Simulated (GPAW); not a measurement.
# Dielectric function and optical constants of BeSe

Wanted: where BeSe starts to absorb, how strongly, and its refractive index. The cell comes from an older database entry, whose edges can differ from later determinations, mostly by under a per cent.

Program: GPAW 26.7.0. Level of theory: DFT, LDA, plane-wave PAW (GPAW data sets), scalar-relativistic, RPA, optical limit. Results are calculated unless marked as measured.

The database entry behind the starting cell differs from later determinations by our own check (about 1.3 % short), so it need not match the best structure at ambient conditions.

**1. Set-up**

Symmetry: F-43m, No. 216, cubic system. Conventional cell: a = 5.070 Å, b = 5.070 Å, c = 5.070 Å, α = 90.00°, β = 90.00°, γ = 90.00°. Nearest to Se lie 4 Be at 2.20 Å. Nearest to Be lie 4 Se at 2.20 Å. Farther neighbours and most contacts between anions are not listed.

**2. Ground state**

First the ground state: is it a metal or has it a gap?

This step: DFT, LDA, plane-wave PAW (GPAW data sets), scalar-relativistic, ground state (GPAW 26.7.0).

File gs.py:

```python
from ase import Atoms
from ase.dft.bandgap import bandgap
from gpaw import GPAW, PW, FermiDirac

atoms = Atoms(['Se', 'Be'],
              cell=[[0.000000000000, 2.535000000000, 2.535000000000],
                    [2.535000000000, 0.000000000000, 2.535000000000],
                    [2.535000000000, 2.535000000000, 0.000000000000]],
              scaled_positions=[[0.750000000000, 0.750000000000, 0.750000000000],
                                [0.000000000000, 0.000000000000, 0.000000000000]],
              pbc=[True, True, True])
atoms.calc = GPAW(mode=PW(400), xc='LDA', kpts={'size': (8, 8, 8), 'gamma': True},
                  occupations=FermiDirac(0.05), maxiter=150, txt='gs.txt')
print('energy (eV)', atoms.get_potential_energy())
print('Fermi level (eV)', atoms.calc.get_fermi_level())
print('valence electrons', atoms.calc.get_number_of_electrons())
print('gap (eV)', bandgap(atoms.calc, output=None)[0])
print('direct gap (eV)', bandgap(atoms.calc, direct=True, output=None)[0])
atoms.calc.write('gs.gpw')
```

Started as:

```sh
OMP_NUM_THREADS=1 python gs.py
```

Numbers of over 12 decimals in the logs are rounded to 6 here.

Log:

```text
__  _  _
 | _ |_)|_||  |
 |__||  | ||/\| - 26.7.0

Versions:
  Python: 3.12.14
  ASE:    3.29.0
  Numpy:  2.5.5
  Scipy:  1.18.1
  Libxc:  7.0.0

Input parameters:
  mode=PW(ecut=400.0),
  kpts=MonkhorstPack(size=(8, 8, 8), gamma=True),
  maxiter=150,
  occupations=Occupations(name='fermi-dirac', width=0.05, fixmagmom=False),
  xc=XC(name='LDA')

Diagonalizing LCAO Hamiltonian
Converting LCAO to pw mode

                   Se

       Be

Atoms  # Å, Bohr magnetons
|   | symbol |        x |        y |        z |    initial magnetic moments |
| 0 |     Se | 3.802500 | 3.802500 | 3.802500 | ( 0.0000,  0.0000,  0.0000) |
| 1 |     Be | 0.000000 | 0.000000 | 0.000000 | ( 0.0000,  0.0000,  0.0000) |

Unit cell  # Å
| periodic |        x |        y |        z |  lengths |    angles |
|      yes | 0.000000 | 2.535000 | 2.535000 | 3.585031 | 60.000000 |
|      yes | 2.535000 | 0.000000 | 2.535000 | 3.585031 | 60.000000 |
|      yes | 2.535000 | 2.535000 | 0.000000 | 3.585031 | 60.000000 |

Number of symmetries: 24
Symmetry operations  # r_c * U_cc + t_c -> r_c
|    | kind |            matrix            |
|  0 |  E   |  1, 0, 0,  0, 1, 0,  0, 0, 1 |
|  1 |  σ   |  1, 0, 0,  0, 0, 1,  0, 1, 0 |
|  2 |  σ   |  1, 0,-1,  0, 1,-1,  0, 0,-1 |
|  3 |  C3  |  1, 0,-1,  0, 0,-1,  0, 1,-1 |
|  4 |  C3  |  1,-1, 0,  0,-1, 1,  0,-1, 0 |
|  5 |  σ   |  1,-1, 0,  0,-1, 0,  0,-1, 1 |
|  6 |  σ   |  0, 1, 0,  1, 0, 0,  0, 0, 1 |
|  7 |  C3  |  0, 1, 0,  0, 0, 1,  1, 0, 0 |
|  8 |  C2  |  0, 1,-1,  1, 0,-1,  0, 0,-1 |
|  9 |  S4  |  0, 1,-1,  0, 0,-1,  1, 0,-1 |
| 10 |  C3  |  0, 0, 1,  1, 0, 0,  0, 1, 0 |
| 11 |  σ   |  0, 0, 1,  0, 1, 0,  1, 0, 0 |
| 12 |  S4  |  0, 0,-1,  1, 0,-1,  0, 1,-1 |
| 13 |  C3  |  0, 0,-1,  0, 1,-1,  1, 0,-1 |
| 14 |  S4  |  0,-1, 1,  1,-1, 0,  0,-1, 0 |
| 15 |  C2  |  0,-1, 1,  0,-1, 0,  1,-1, 0 |
| 16 |  C3  |  0,-1, 0,  1,-1, 0,  0,-1, 1 |
| 17 |  S4  |  0,-1, 0,  0,-1, 1,  1,-1, 0 |
| 18 |  S4  | -1, 1, 0, -1, 0, 1, -1, 0, 0 |
| 19 |  C3  | -1, 1, 0, -1, 0, 0, -1, 0, 1 |
| 20 |  C3  | -1, 0, 1, -1, 1, 0, -1, 0, 0 |
| 21 |  S4  | -1, 0, 1, -1, 0, 0, -1, 1, 0 |
| 22 |  σ   | -1, 0, 0, -1, 1, 0, -1, 0, 1 |
| 23 |  C2  | -1, 0, 0, -1, 0, 1, -1, 1, 0 |

BZ-sampling:
  Number of BZ points: 512
  Number of IBZ points: 29

  Monkhorst-Pack size: [8, 8, 8]
  Monkhorst-Pack shift: [0.0625, 0.0625, 0.0625]

K-points  # in reciprocal-cell coordinates
|     |                                coordinates |     weight |
|   0 | (  0.00000000,   0.00000000,   0.00000000) | 0.00195312 |
|   1 | (  0.12500000,   0.12500000,   0.00000000) | 0.01171875 |
|   2 | (  0.12500000,   0.12500000,   0.12500000) | 0.01562500 |
|   3 | (  0.25000000,   0.12500000,   0.12500000) | 0.02343750 |
|   4 | (  0.25000000,   0.25000000,   0.00000000) | 0.01171875 |
|   5 | (  0.25000000,   0.25000000,   0.12500000) | 0.04687500 |
|   6 | (  0.25000000,   0.25000000,   0.25000000) | 0.01562500 |
|   7 | (  0.37500000,   0.25000000,  -0.37500000) | 0.04687500 |
|   8 | (  0.37500000,   0.25000000,   0.12500000) | 0.04687500 |
|   9 | (  0.37500000,   0.25000000,   0.25000000) | 0.04687500 |
| ... |                                            |            |
|  28 | (  0.50000000,   0.50000000,   0.50000000) | 0.00781250 |

Plane wave coefficients: 609
Cutoff: 400.0 eV

Spin-components: 1 (collinear spins)
Bands:           8
Projectors:      8
Spin-degeneracy: 2
Datatype:        complex128

Parallelization:
  kpt:    1
  domain: 1
  band:   1

Density:
  Valence electrons: 8.0
  Components: 1
  Grid points: [18 18 18]
  Charge: 0.0  # |e|

Potential:
  Grid points: [18 18 18]

species:
  Se:
    name:    Selenium
    id:
    Z:       34.0
    valence: 6
    core:    28
    charge:  0.0  # [|e|]
    compensation charges:
      type: gauss
      rc: 0.27  # [Å]
      lmax: 2
    cutoffs:
      filter: 1.77  # [Å]
      core: 2.67  # [Å]
    projectors
    | kind |    occ | energy [eV] | rcut [Å] |
    |   4s |  2.000 |     -17.472 |    0.847 |
    |   4p |  4.000 |      -6.656 |    1.005 |
    |    s |        |       9.739 |    0.847 |
    |    p |        |      20.555 |    1.005 |
    |    d |        |       0.000 |    0.847 |

    Using partial waves for Se as LCAO basis

  Be:
    name:    Beryllium
    id:
    Z:       4.0
    valence: 2
    core:    2
    charge:  0.0  # [|e|]
    compensation charges:
      type: gauss
      rc: 0.25  # [Å]
      lmax: 2
    cutoffs:
      filter: 1.42  # [Å]
      core: 1.84  # [Å]
    projectors
    | kind |    occ | energy [eV] | rcut [Å] |
    |   2s |  2.000 |      -5.600 |    0.794 |
    |   2p |  0.000 |      -2.099 |    0.794 |
    |    s |        |      21.612 |    0.794 |

    Using partial waves for Be as LCAO basis

Reference energy: -66410.362087  # eV

eigensolver:
  PPCG
  Converge bands: occupied
  niter=2

density mixing:
  MSR1-Mixer
  Pratt-step length: 0.05
  Maximum mixing coefficient: 0.75
  Old densities: 10
  SVD Regularization: 0.005
  Good broyden scale: 1.0
  Trust region scale: 1.0
  Backstep threshold: 4.0
  History deletion threshold: 6.0
  Fourier metric: weight=20.0, sigma=0.015

occupation numbers:
  Fermi-Dirac:
    width: 0.0500  # eV

poisson solver:
  ecut: 3200.0  # eV

xc functional:
  name: None

convergence criteria:
- Maximum [total energy] change in last 3 cyles: 0.0005 eV / valence electron
- Maximum integral of absolute [dens]ity change: 0.0001 electrons / valence electron
- Maximum integral of absolute [eigenst]ate change: 4e-08 eV^2 / valence electron
maximum number of iterations: 150

SCF iterations
|iter     |      energy | eigst |  dens |
|iter:   1||  -10.143307 | -0.28 |       |
|iter:   2||  -10.124544 | -2.47 | -0.95 |
|iter:   3||   -9.983898 | -2.10 | -0.97 |
|iter:   4||   -9.980806 | -3.08 | -1.59 |
|iter:   5||   -9.980746c| -4.21 | -2.20 |
|iter:   6||   -9.980748c| -5.18 | -3.52 |
|iter:   7||   -9.980748c| -6.24 | -3.97 |
|iter:   8||   -9.980749c| -7.17 | -4.33c|
|iter:   9||   -9.980749c| -7.68c| -5.30c|

Converged in 9 steps
SCF loop duration: 3.614 s (0.402 s/step)
Energy contributions relative to reference atoms: (reference = -66410.362087)

Energy contributions:
  Kinetic:          17.487722
  Coulomb:         -15.518109
  Zero:             -0.097550
  External:          0.000000
  Xc:              -11.852812
  Entropy:          -0.000000
  Spinorbit:         0.000000
  ----------------------------
  Free energy:      -9.980749
  Extrapolated:     -9.980749

dipole moment: (-1.251572, -1.251572, -1.251572)  # |e|*Ang

Fermi level: 6.466
Eigenvalues  # (at kpt = [0.000, 0.000, 0.000])
| band index |      eig [eV] | occ [0-2] |
|          0 |        -8.972 |     2.000 |
|          1 |         5.153 |     2.000 |
|          2 |         5.153 |     2.000 |
|          3 |         5.153 |     2.000 |
|          4 |         9.649 |     0.000 |
|          5 |        10.099 |     0.000 |
|          6 |        10.099 |     0.000 |
|          7 |        10.099 |     0.000 |

Gap: 2.384 eV
Transition (v -> c):
  (s=0, k=0, n=3, [0.00, 0.00, 0.00]) -> (s=0, k=24, n=4, [0.50, 0.50, 0.00])
Direct/indirect transitions are different
Direct gap: 4.496 eV
Transition at: (s=0, k=0, n=3, [0.00, 0.00, 0.00])

--- standard output ---
energy (eV) -9.980749
Fermi level (eV) 6.466074
valence electrons 8.0
gap (eV) 2.384261
direct gap (eV) 4.496197
```

It took 5.1 s on 1 thread of Arm Neoverse V1, shared host; peak memory 0.12 GiB.

Read-outs, printed or worked out from the files:

| Quantity | Value |
| --- | --- |
| energy | -9.981 eV |
| Fermi energy | 6.466 eV |
| gap on the k-mesh | 2.384 eV |
| direct gap on the mesh | 4.496 eV |
| electrons | 8 |

There is a gap, 2.38 eV on this mesh (points off the mesh can give less), so no carriers' term is needed.

**3. Bands for the response**

The response needs many more empty bands than the density does.

This step: DFT, LDA, plane-wave PAW (GPAW data sets), scalar-relativistic, bands at fixed density (GPAW 26.7.0).

File nscf.py:

```python
from ase.dft.bandgap import bandgap
from gpaw import GPAW, FermiDirac

calc = GPAW('gs.gpw').fixed_density(kpts={'size': (16, 16, 16), 'gamma': True}, nbands=28, convergence={'bands': 22},
                                    occupations=FermiDirac(0.001), txt='nscf.txt')
print('gap (eV)', bandgap(calc, output=None)[0])
print('direct gap (eV)', bandgap(calc, direct=True, output=None)[0])
print('top band over the Fermi level (eV)', min(calc.get_eigenvalues(kpt=k)[21] for k in range(len(calc.get_ibz_k_points()))) - calc.get_fermi_level())
calc.write('full.gpw', mode='all')
```

Started as:

```sh
OMP_NUM_THREADS=1 python nscf.py
```

Log:

```text
Diagonalizing LCAO Hamiltonian
Converting LCAO to pw mode
convergence criteria:
- Maximum integral of absolute [eigenst]ate change: 4e-08 eV^2 / valence electron
maximum number of iterations: 150

SCF iterations
|iter     |      energy | eigst |  dens |
|iter:   1||             | +3.22 |       |
|iter:   2||             | +1.55 |       |
|iter:   3||             | -0.70 |       |
|iter:   4||             | -2.23 |       |
|iter:   5||             | -3.93 |       |
|iter:   6||             | -5.23 |       |
|iter:   7||             | -6.67 |       |
|iter:   8||             | -7.48c|       |
SCF steps: 8
  __  _  _
 | _ |_)|_||  |
 |__||  | ||/\| - 26.7.0

Versions:
  Python: 3.12.14
  ASE:    3.29.0
  Numpy:  2.5.5
  Scipy:  1.18.1
  Libxc:  7.0.0

Input parameters:
  mode=PW(ecut=400.0),
  convergence={'bands': 22},
  gpts=array([18, 18, 18]),
  kpts=MonkhorstPack(size=(16, 16, 16), gamma=True),
  maxiter=150,
  nbands=28,
  occupations=Occupations(name='fermi-dirac', width=0.001, fixmagmom=False),
  parallel={},
  xc=XC(name='LDA')

--- standard output ---
gap (eV) 2.384261
direct gap (eV) 4.496197
top band over the Fermi level (eV) 27.167416
```

Elapsed: 48 s, on 1 thread; peak memory 0.18 GiB.

**4. Dielectric function, RPA**

Transitions between filled and empty bands, summed over the zone, give the optical response, so mesh, band count and broadening shape it.

The induced potential is part of this response.

This step: DFT, LDA, plane-wave PAW (GPAW data sets), scalar-relativistic, RPA, optical limit (GPAW 26.7.0).

File df.py:

```python
from gpaw.response.df import DielectricFunction

df = DielectricFunction('full.gpw', frequencies={'type': 'nonlinear', 'domega0': 0.03, 'omega2': 8},
                        ecut=50,
                        eta=0.1,
                        nbands=22,
                        txt='df.txt')
for direction in ['x']:
    df.get_dielectric_function(xc='RPA', direction=direction, filename=f'df_{direction}.csv')
```

Started as:

```sh
OMP_NUM_THREADS=1 python df.py
```

Log:

```text
Using integrator: PointIntegrator
NonLinearFrequencyDescriptor(from 0.000 to 49.084 eV, 463 points)
Nonperiodic BCs:  [False False False]
Using integrator: PointIntegrator
NonLinearFrequencyDescriptor(from 0.000 to 49.084 eV, 463 points)
Nonperiodic BCs:  [False False False]

Calculating chi0 body with:
    Ground state adapter containing:
    Number of spins: 1
    Number of kpoints: 4096
    Number of irreducible kpoints: 145
    Number of completely occupied states: 4
    Number of partially occupied states: 4

    Linear response parametrization:
    q_c: [0.0, 0.0, 0.0]
    Number of frequency points: 463
    Planewave cutoff: 50.0
    Number of bands: 22
    Number of planewaves: 27
    Broadening (eta): 0.1

Integrating chi0 body.

Symmetries of q_c:
    Direct symmetries (Uq -> q): 24
    Indirect symmetries (TUq -> q): 24
In total 48 allowed symmetries.

145 groups of equivalent kpoints. 96.4599609375% reduction.

Integral kind: spectral function

Calculating chi0 optical extensions with:
    Ground state adapter containing:
    Number of spins: 1
    Number of kpoints: 4096
    Number of irreducible kpoints: 145
    Number of completely occupied states: 4
    Number of partially occupied states: 4

    Linear response parametrization:
    Number of frequency points: 463
    Planewave cutoff: 50.0
    Number of bands: 22
    Number of planewaves: 27
    Broadening (eta): 0.1
Integrating chi0 head and wings.

Symmetries of q_c:
    Direct symmetries (Uq -> q): 24
    Indirect symmetries (TUq -> q): 24
In total 48 allowed symmetries.

145 groups of equivalent kpoints. 96.4599609375% reduction.

Integral kind: spectral function wings
```

The job ended after 6.9 s (1 thread; peak memory 0.19 GiB).

Read-outs, printed or worked out from the files:

```
electronic dielectric constant ε∞, mean over x, y and z (by symmetry where fewer were run) : 5.794
main peak of Im epsilon, first axis                                                        : 6.256 eV
```

Some rows of df_x.csv (energy; Re and Im without local fields; Re and Im with them):

```text
0.000000, 6.577757, 0.000000, 5.794002, -0.000000
0.555532, 6.617731, 0.014526, 5.826647, 0.011860
1.143969, 6.751930, 0.031588, 5.936147, 0.025758
1.768324, 7.016027, 0.054196, 6.151247, 0.044088
2.431988, 7.481342, 0.088812, 6.529063, 0.071975
3.138794, 8.309172, 0.153166, 7.198064, 0.123452
3.893091, 9.974101, 0.322502, 8.535616, 0.258659
4.699832, 14.544838, 2.470939, 12.099872, 2.076124
5.564682, 15.214558, 14.859546, 12.955312, 11.030801
6.494155, -0.346220, 18.412349, 1.737971, 15.416001
7.495775, -3.016533, 11.868087, -0.535168, 9.737461
8.578281, -5.444046, 5.356073, -3.896561, 5.799814
9.751884, -3.239439, 3.483036, -2.307424, 3.740514
11.028587, -1.913546, 2.126385, -1.358960, 2.190797
12.422601, -1.399688, 1.225502, -1.127354, 1.339235
13.950874, -1.008004, 1.002452, -0.706697, 1.142976
15.633783, -0.477532, 0.708473, -0.297743, 0.748126
17.496047, -0.266248, 0.461384, -0.121542, 0.524080
19.567954, -0.094297, 0.314913, 0.025820, 0.413603
```

Values under the direct gap are tails of Lorentzian lines. Im ε, E ∥ x against photon energy; read off at these points:

```tsv
photon energy (eV)	Im ε, E ∥ x
0.0	0
1.0	0.0221
2.0	0.0525
3.0	0.110
4.0	0.298
5.0	4.23
6.0	14.9
6.3	17.6
7.0	9.02
8.0	6.39
9.0	3.73
10.0	3.29
11.0	2.21
12.0	1.45
13.0	1.45
14.0	1.11
15.0	0.771
16.0	0.696
17.0	0.534
18.0	0.482
19.0	0.412
```

The Re ε, E ∥ x by photon energy:

photon energy (eV), Re ε, E ∥ x and a bar from the least value:
```
      0.0        5.8 ################
      0.5        5.8 ################
      1.0        5.9 #################
      1.5        6.0 #################
      2.0        6.3 #################
      2.5        6.6 ##################
      3.0        7.0 ###################
      3.5        7.7 ####################
      4.0        8.8 ######################
      4.5       11.1 #########################
      5.0       13.1 #############################
      5.5       13.7 ##############################
      6.0        9.9 #######################
      6.5        1.7 #########
      7.0       -1.1 #####
      7.5       -0.6 ######
      8.0       -3.8 
      8.5       -3.6 
      9.0       -2.6 ##
      9.5       -1.9 ###
     10.0       -3.1 #
     10.5       -1.8 ###
     11.0       -1.4 ####
     11.5       -1.4 ####
     12.0       -1.3 ####
     12.5       -1.1 #####
     13.0       -0.9 #####
     13.5       -0.9 #####
     14.0       -0.7 #####
     14.5       -0.7 #####
     15.0       -0.6 #####
     15.5       -0.3 ######
     16.0       -0.4 ######
     16.5       -0.3 ######
     17.0       -0.1 ######
     17.5       -0.1 ######
     18.0        0.0 ######
     18.5        0.0 #######
     19.0        0.1 #######
     19.5        0.0 #######
```

Values under the direct gap are tails of Lorentzian lines. Table of Im ε, E ∥ x by photon energy; read off at these points:

```tsv
photon energy (eV)	without local fields	with local fields
0.00	0	0
0.50	0.0130	0.0106
1.00	0.0271	0.0221
1.50	0.0437	0.0356
2.00	0.0646	0.0525
2.50	0.0934	0.0756
3.00	0.137	0.110
3.50	0.211	0.170
4.00	0.371	0.298
4.50	1.16	0.971
5.00	5.35	4.23
5.50	13.8	10.1
6.00	19.9	14.9
6.23	23.0	18.1
6.28	22.0	18.1
6.50	18.4	15.4
7.00	11.2	9.02
7.50	11.8	9.75
8.00	6.70	6.39
8.50	6.08	6.40
9.00	3.80	3.73
9.50	3.89	3.86
10.00	2.73	3.29
10.50	1.68	1.68
11.00	2.15	2.21
11.50	2.03	2.17
12.00	1.36	1.45
12.50	1.21	1.30
13.00	1.33	1.45
13.50	0.946	1.09
14.00	0.949	1.11
14.50	0.765	0.880
15.00	0.637	0.771
15.50	0.660	0.687
16.00	0.611	0.696
16.50	0.519	0.592
17.00	0.529	0.534
17.50	0.461	0.523
18.00	0.440	0.482
18.50	0.401	0.428
19.00	0.383	0.412
19.50	0.341	0.454
```

Table of refractive index n and extinction k by photon energy:

```tsv
photon energy (eV)	n	k
0.0	2.41	0
0.5	2.41	0.00221
1.0	2.43	0.00456
1.5	2.46	0.00723
2.0	2.50	0.0105
2.5	2.57	0.0147
3.0	2.65	0.0208
3.5	2.78	0.0305
4.0	2.97	0.0501
4.5	3.33	0.146
5.0	3.66	0.578
5.5	3.92	1.29
6.0	3.72	2.00
6.5	2.93	2.63
7.0	2.00	2.25
7.5	2.14	2.27
8.0	1.35	2.37
8.5	1.37	2.34
9.0	0.990	1.88
9.5	1.10	1.76
10.0	0.841	1.96
10.5	0.581	1.45
11.0	0.786	1.41
11.5	0.772	1.41
12.0	0.568	1.28
12.5	0.556	1.17
13.0	0.633	1.15
13.5	0.499	1.09
14.0	0.543	1.02
14.5	0.470	0.937
15.0	0.428	0.900
15.5	0.472	0.729
16.0	0.455	0.765
16.5	0.432	0.686
17.0	0.470	0.567
17.5	0.456	0.574
18.0	0.477	0.505
18.5	0.472	0.453
19.0	0.503	0.410
19.5	0.491	0.462
```

The reflectivity at normal incidence, E ∥ x has structure finer than the step of the table below, so its rows give means over 0.5 eV, whole bins alone (the curve runs from 0 to 19.9 eV). Peaks (eV: height): 6.71: 53.2, 7.91: 54.0, 8.70: 54.9, 10.10: 56.7, 11.87: 48.8, 13.43: 42.4, 15.05: 40.7.

Reflectivity at normal incidence, E ∥ x against photon energy; means over each step:

```tsv
photon energy (eV)	reflectivity at normal incidence, E ∥ x (%)
0.5	17.1
1.0	17.4
1.5	17.8
2.0	18.4
2.5	19.3
3.0	20.5
3.5	22.2
4.0	24.7
4.5	29.0
5.0	33.7
5.5	38.9
6.0	43.6
6.5	49.3
7.0	45.4
7.5	43.3
8.0	49.3
8.5	49.9
9.0	47.7
9.5	43.3
10.0	51.8
10.5	47.8
11.0	38.8
11.5	40.3
12.0	44.5
12.5	40.5
13.0	36.4
13.5	41.1
14.0	36.8
14.5	37.1
15.0	38.7
15.5	31.6
16.0	32.5
16.5	31.8
17.0	25.5
17.5	24.9
18.0	22.2
18.5	20.7
19.0	16.9
19.5	18.0
```

Optical constants at common wavelengths, from n + ik = √ε:

```tsv
wavelength (nm)	n	k	R (%)	1/α
1550	2.42	0.004	17.3	34 µm
1064	2.44	0.005	17.5	16 µm
800	2.46	0.008	17.8	8.5 µm
532	2.54	0.013	18.9	3.2 µm
308	2.98	0.052	24.8	475 nm
248	3.66	0.577	33.6	34 nm
193	2.96	2.583	47.0	5.9 nm
```

Below the direct gap, k and the depth come from the tails of the Lorentzian lines, not from transitions.

Rows near the edge hang on the gap, which this functional as a rule makes too small, and phonon-assisted absorption is left out.

**5. Summary of results**

| Quantity | Value |
| --- | --- |
| electronic dielectric constant ε∞, mean over x, y and z (by symmetry where fewer were run) (RPA) | 5.79 |
| main peak of Im epsilon, first axis | 6.26 eV |

**Reading.** At this level (LDA, RPA) BeSe has ε∞ = 5.79 and n = 2.42 at 1550 nm, and Im ε peaks at 6.3 eV. On the mesh the gap is 2.38 eV and the least direct gap 4.50 eV, so on this mesh the band edges lie at different points. Local fields change the static value along x from 6.58 to 5.79 (-12 %). Distinct maxima of Im ε, read by a parabola through the highest points, lie at 6.26 eV (18), 6.60 eV (16), 7.55 eV (9.9) and 8.40 eV (6.9). Excitons and phonon-assisted transitions are missing; LDA gaps are as a rule too small, which pulls the onset down and ε∞ up. The sum runs over mesh points, so small or evenly spaced maxima can still be ripples of the mesh.

[Machine, clock and banner lines and Python warnings are left out of the logs.]

[Logs are printed without paths, hosts, clocks, repeated set-up lines and the standing remarks that a program may print on its own settings, such as how far it seeks lower states.]

[Hosts, paths, dates, database ids (printed as entryN), source tags and the programs' standing remarks are cut or masked in the printed files.]
